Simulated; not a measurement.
All by the program, PBE, independent particles, without spin-orbit coupling, without spin polarisation; meshes and broadenings differ.

Q: Order these by least direct gap, lowest first.
A. HfSiO4 (I4_1/amd), 10.7 Å³ an atom
B. BaTiO3 (P4/mmm), 12.9 Å³ an atom
C. SiO2 (P3_221), 12.6 Å³ an atom
D. BaHfO3 (P4mm), 14.5 Å³ an atom

A: B (1.91 eV), D (3.77 eV), A (5.83 eV), C (6.30 eV).

For reference: HfSiO4, least direct gap 5.83 eV, ε∞ = 3.98 along the first axis, strongest peak along the first axis at 8.42 eV; BaHfO3, least direct gap 3.77 eV, ε∞ = 4.83 along the first axis, strongest peak along the first axis at 6.69 eV; SiO2, least direct gap 6.30 eV, ε∞ = 2.56 along the first axis, strongest peak along the first axis at 10.31 eV; BaTiO3, least direct gap 1.91 eV, ε∞ = 6.84 along the first axis, strongest peak along the first axis at 4.06 eV.

Wall times in the study that this comes from, which may hold more runs than are used here (PBE, cutoff 420 eV), on shared hosts:

| run | formula | atoms | k-mesh | dense mesh | hardware | wall time |
| --- | --- | --- | --- | --- | --- | --- |
| SCF and bands | HfSiO4 | 12 | 5×5×5 | – | 4 threads of Arm Neoverse V2 | 6.9 s |
| SCF and optical response | HfSiO4 | 12 | 5×5×5 | 5×5×5 | 4 threads of Arm Neoverse V2 | 73 s |
| SCF and bands | BaHfO3 | 5 | 6×6×6 | – | 4 threads of Intel Xeon Platinum 8488C (Sapphire Rapids) | 4.2 s |
| SCF and optical response | BaHfO3 | 5 | 6×6×6 | 8×8×8 | 4 threads of Intel Xeon Platinum 8488C (Sapphire Rapids) | 40 s |
| SCF and bands | SiO2 | 9 | 6×6×5 | – | 4 threads of Arm Neoverse V1 | 7.4 s |
| SCF and optical response | SiO2 | 9 | 6×6×5 | 6×6×4 | 4 threads of Arm Neoverse V1 | 46 s |
| SCF and bands | BaTiO3 | 5 | 6×6×6 | – | 4 threads of Intel Xeon at 2.50GHz (Skylake/Cascade Lake) | 5.1 s |
| SCF and optical response | BaTiO3 | 5 | 6×6×6 | 6×6×6 | 4 threads of Intel Xeon at 2.50GHz (Skylake/Cascade Lake) | 57 s |
